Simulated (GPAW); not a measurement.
# How little is enough? Convergence of the optics of BaF2 (Frankdicksonite)

Aim: the local-field cutoff that the static response and the spectrum of BaF2 (Frankdicksonite) need.

Calculated with GPAW 26.7.0; DFT, PBE, plane-wave PAW (GPAW data sets), scalar-relativistic, RPA, optical limit.

### Step 1. The structure

It takes space group Fm-3m (No. 225, cubic). The conventional cell has a = 6.200 Å, b = 6.200 Å, c = 6.200 Å, α = 90.00°, β = 90.00°, γ = 90.00°. Ba has 8 F at 2.68 Å nearest. Nearest to F lie 4 Ba at 2.68 Å. Farther neighbours and most contacts between anions are not listed.

Structure file:

```
Ba F
1.0
     0.00000    3.10005    3.10005
     3.10005    0.00000    3.10005
     3.10005    3.10005    0.00000
Ba F
1 2
Direct
  0.00000 0.00000 0.00000
  0.75000 0.75000 0.75000
  0.25000 0.25000 0.25000
```

### Step 2. Spectrum

Transitions between filled and empty bands, summed over the zone, give the optical response, so mesh, band count and broadening shape it.

The size of the dielectric matrix is changed.

Input file df.py:

```python
from gpaw.response.df import DielectricFunction

df = DielectricFunction('full.gpw', frequencies={'type': 'nonlinear', 'domega0': 0.03, 'omega2': 8},
                        ecut=20,
                        eta=0.12,
                        nbands=46,
                        txt='df.txt')
for direction in ['x']:
    df.get_dielectric_function(xc='RPA', direction=direction, filename=f'df_{direction}.csv')
```

On the command line:

```console
OMP_NUM_THREADS=1 python df.py
```

Numbers of over 12 decimals in the logs are rounded to 6 here.

The log of the run:

```text
Using integrator: PointIntegrator
NonLinearFrequencyDescriptor(from 0.000 to 62.602 eV, 493 points)
Nonperiodic BCs:  [False False False]
Using integrator: PointIntegrator
NonLinearFrequencyDescriptor(from 0.000 to 62.602 eV, 493 points)
Nonperiodic BCs:  [False False False]

Calculating chi0 body with:
    Ground state adapter containing:
    Number of spins: 1
    Number of kpoints: 729
    Number of irreducible kpoints: 35
    Number of completely occupied states: 12
    Number of partially occupied states: 12

    Linear response parametrization:
    q_c: [0.0, 0.0, 0.0]
[...]
Calculating chi0 optical extensions with:
    Ground state adapter containing:
    Number of spins: 1
    Number of kpoints: 729
    Number of irreducible kpoints: 35
    Number of completely occupied states: 12
    Number of partially occupied states: 12

    Linear response parametrization:
    Number of frequency points: 493
    Planewave cutoff: 20.0
    Number of bands: 46
    Number of planewaves: 15
    Broadening (eta): 0.12
Integrating chi0 head and wings.

Symmetries of q_c:
    Direct symmetries (Uq -> q): 48
    Indirect symmetries (TUq -> q): 0
In total 48 allowed symmetries.

35 groups of equivalent kpoints. 95.198903% reduction.

Integral kind: spectral function wings
```

The job ended after 13 s (1 thread of Arm Neoverse V1, shared host; peak memory 0.24 GiB).

The Im ε, E ∥ x has structure finer than the step of the table below, so its rows give means over 0.5 eV, whole bins alone (the curve runs from 0 to 14.0 eV). Peaks (eV: height): 9.82: 4.04, 11.87: 2.71.

Values under the direct gap are tails of Lorentzian lines. Table of Im ε, E ∥ x by photon energy; means over each step:

```csv
photon energy (eV),"Im ε, E ∥ x"
0.5,0.00105
1.0,0.00214
1.5,0.00329
2.0,0.00454
2.5,0.00594
3.0,0.00756
3.5,0.00949
4.0,0.0119
4.5,0.0150
5.0,0.0191
5.5,0.0252
6.0,0.0354
6.5,0.0609
7.0,0.218
7.5,0.442
8.0,0.770
8.5,1.01
9.0,1.68
9.5,3.31
10.0,3.54
10.5,3.19
11.0,2.12
11.5,1.80
12.0,2.34
12.5,1.37
13.0,0.615
13.5,0.397
```

### Step 3. Local-field cutoff

This series holds local fields. The dielectric matrix grows with this cutoff, and its cost grows faster.

df.py: that of step 2 with these lines changed.

```diff
@@ -3,3 +3,3 @@
 df = DielectricFunction('full.gpw', frequencies={'type': 'nonlinear', 'domega0': 0.03, 'omega2': 8},
-                        ecut=20,
+                        ecut=35,
                         eta=0.12,
```

The other runs of the series differ from it in this setting alone.

```csv
local-field cutoff,"electronic dielectric constant ε∞, mean over x, y and z (by symmetry where fewer were run)",against the last (%),main peak (eV),curve against the last (%),time,memory (GiB)
20 eV,2.319,+3.81,9.79,9.6,13 s,0.24
35 eV,2.259,+1.11,9.79,9.6,13 s,0.24
50 eV,2.251,+0.76,9.68,9.0,14 s,0.31
90 eV,2.249,+0.67,9.83,5.8,16 s,0.51
110 eV,2.242,+0.37,9.86,3.6,21 s,0.86
140 eV,2.24,+0.26,9.86,2.8,30 s,1.4
180 eV,2.236,+0.09,9.88,0.9,50 s,2.7
230 eV,2.234,+0.00,9.89,0.0,94 s,4.9
```

The curve's departure is the area between Im ε of a run and of the last, over the area under the last, as far as both reach. Times are for 1 thread of Arm Neoverse V1, shared host.

The Im ε has structure finer than the step of the table below, so its rows give means over 0.5 eV, whole bins alone (the curve runs from 0 to 14.0 eV). Peaks (eV: height): 20 eV 9.82: 4.04, 11.87: 2.71; 110 eV 9.89: 3.70, 11.87: 2.49; 230 eV 9.89: 3.58, 11.94: 2.43.

The runs together. Im ε against photon energy; means over each step:

```csv
photon energy (eV),20 eV,110 eV,230 eV
0.5,0.00105,9.8e-4,9.7e-4
1.0,0.00214,0.00200,0.00196
1.5,0.00329,0.00307,0.00301
2.0,0.00454,0.00424,0.00416
2.5,0.00594,0.00555,0.00544
3.0,0.00756,0.00706,0.00693
3.5,0.00949,0.00887,0.00869
4.0,0.0119,0.0111,0.0109
4.5,0.0150,0.0140,0.0137
5.0,0.0191,0.0179,0.0175
5.5,0.0252,0.0236,0.0230
6.0,0.0354,0.0332,0.0322
6.5,0.0609,0.0573,0.0551
7.0,0.218,0.207,0.195
7.5,0.442,0.421,0.399
8.0,0.770,0.738,0.706
8.5,1.01,0.953,0.919
9.0,1.68,1.51,1.47
9.5,3.31,2.82,2.62
10.0,3.54,3.37,3.31
10.5,3.19,3.16,3.20
11.0,2.12,2.16,2.22
11.5,1.80,1.68,1.67
12.0,2.34,2.24,2.24
12.5,1.37,1.40,1.48
13.0,0.615,0.616,0.639
13.5,0.397,0.381,0.389
```

From 50 eV on, the result stays within 1 % of the last run, at 14 % of its time. The whole curve is within 5 % from 110 eV on.

### Step 4. Results

| Property | Result |
| --- | --- |
| local-field cutoff | 50 eV (2.251, 14 s) |

In words: Settings that hold the static response within 1 %: local-field cutoff: 50 eV. The cheapest run is off by 3.8 %. For the whole curve within 5 %: local-field cutoff: 110 eV. The other settings weren't varied here. Convergence concerns the numerics only. Excitons and phonon-assisted transitions are missing; PBE gaps are as a rule too small, which pulls the onset down and ε∞ up. Spin-orbit coupling is left out although heavy atoms are present. The sum runs over mesh points, so small or evenly spaced maxima can still be ripples of the mesh. The local-field cutoff is low, so local fields may not be converged. In this version of GPAW the matrix elements of the optical limit are incomplete, which can lower ε − 1 by up to a tenth where first-row anions or d states rule, and shift it by more in d metals.

[Machine, clock and banner lines and Python warnings are left out of the logs.]

[Logs are printed without paths, hosts, clocks, repeated set-up lines and the standing remarks that a program may print on its own settings, such as how far it seeks lower states.]

[Hosts, paths, dates, database ids (printed as entryN), source tags and the programs' standing remarks are cut or masked in the printed files.]
